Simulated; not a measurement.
System: GaP (F-43m).

```yaml
crystal:
  lattice:
    - [0.00000, 2.72525, 2.72525]
    - [2.72525, 0.00000, 2.72525]
    - [2.72525, 2.72525, 0.00000]
  atoms:
    - { symbol: Ga, position: [0.00000, 0.00000, 0.00000] }
    - { symbol: P, position: [0.25000, 0.25000, 0.25000] }
```

The cell and positions come from the Crystallography Open Database and are kept as given unless a step says otherwise.

Gaps computed with an electronic-structure code without a self-energy: PBE 1.60 eV and PBE+SOC 1.58 eV.

**Question.** What gap should G0W0 on PBE give (8×8×8 mesh, 1089 empty bands, screening to 520 eV, hard PAW files)?

About 2.20 eV: on its mesh the run moves the gap from 1.64 eV by +0.60 eV, and the mesh misses the edges by 0.04 eV. Bands and cutoff are finite, so the gap is not at the basis limit. The miss can reach some tenths of an eV and take either sign; the mesh is an error of its own. The many-body steps are scalar-relativistic: spin-orbit coupling is not in them.

Run times and hardware (GaP, 2 atoms, k-mesh 8×8×8), all on 1 × NVIDIA H100 80GB HBM3 (shared by up to 6 runs) with 3 threads of AMD EPYC 7R13 (Zen 3), shared host:

| run | level | cutoff | empty bands | screening cutoff | frequencies | wall time |
| --- | --- | --- | --- | --- | --- | --- |
| SCF and bands | PBE | 420 eV | – | – | – | 13 s |
| G0W0 | PBE | 1020 eV | 1089 | 520 eV | contour deformation | 12 min |
| SCF and bands | PBE, spin-orbit | 420 eV | – | – | – | 7.4 s |

[Paths, hosts, dates, memory and timing lines, banners, echoed tables and standing remarks are left out of the program output.]

[Logs are printed without paths, hosts, clocks, repeated set-up lines and the standing remarks that a program may print on its own settings, such as how far it seeks lower states.]

[Runs of the session that timed out or met a known fault of the program may be left out.]

[Cells called generated may have been cut or substituted from an entry of the Crystallography Open Database or the Materials Project.]

[Hosts, paths, dates, database ids (printed as entryN), source tags and the programs' standing remarks are cut or masked in the printed files.]
